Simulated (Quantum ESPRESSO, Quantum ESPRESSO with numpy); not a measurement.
Entries from a set of simulations; values are calculated unless marked as measured.

```cif
data_csi
_symmetry_space_group_name_H-M 'Pm-3m'
_symmetry_Int_Tables_number 221
_cell_length_a 4.5667
_cell_length_b 4.5667
_cell_length_c 4.5667
_cell_angle_alpha 90.000
_cell_angle_beta 90.000
_cell_angle_gamma 90.000
_cell_volume 95.24
loop_
_atom_site_label
_atom_site_type_symbol
_atom_site_symmetry_multiplicity
_atom_site_Wyckoff_symbol
_atom_site_fract_x
_atom_site_fract_y
_atom_site_fract_z
_atom_site_occupancy
Cs1 Cs 1 a 0.00000 0.00000 0.00000 1
I1 I 1 b 0.50000 0.50000 0.50000 1
_calc_subject 'Carriers in CsI'
_calc_method 'DFT PBE, scalar-relativistic, plane waves, PseudoDojo norm-conserving pseudopotentials, table sr-pbe-0.4.1-standard'
_calc_program 'Quantum ESPRESSO 7.5 and Quantum ESPRESSO with numpy post-processing'
_calc_settings_of_one_run 'cutoff 70 Ry, 6×6×6 k-mesh, fixed occupations, 16 bands'
_calc_cost '4 runs, 2.7 min in all on 4 MPI ranks of Arm Neoverse V1, shared host (the runs of this entry)'
_calc_notes 'At 300 K and 1e18 cm⁻³ the holes give a Lorenz number of 2.23e-8 V²/K², against 1.86e-8 for one parabolic band: non-parabolic or further bands raise it, and so does an edge that the interpolation resolves poorly, so the value is rough. Semilocal functionals usually give gaps that are too small, and light masses that are too light along with them. Spin–orbit coupling is left out, which can shift and split bands of the heavier elements.'
_calc_gap '3.884 eV, indirect'
_calc_valence_band_maximum 'M'
_calc_conduction_band_minimum 'Γ'
_calc_electron_masses_m '0.28, 0.28, 0.28'
_calc_hole_masses_m '0.404, 2.83, 2.83'
_calc_hole_valleys '3'
_calc_seebeck_coefficient_at_300_k_n_type_1e19_cm_minus3_x_y_z '-158, -158, -158 µV/K'
_calc_seebeck_coefficient_at_300_k_p_type_1e19_cm_minus3_x_y_z '483, 483, 483 µV/K'
```

[Launcher and loader lines and one remark on files are left out of these logs.]

[Logs are printed without paths, hosts, clocks, repeated set-up lines and the standing remarks that a program may print on its own settings, such as how far it seeks lower states.]

[Hosts, paths, dates, database ids (printed as entryN), source tags and the programs' standing remarks are cut or masked in the printed files.]
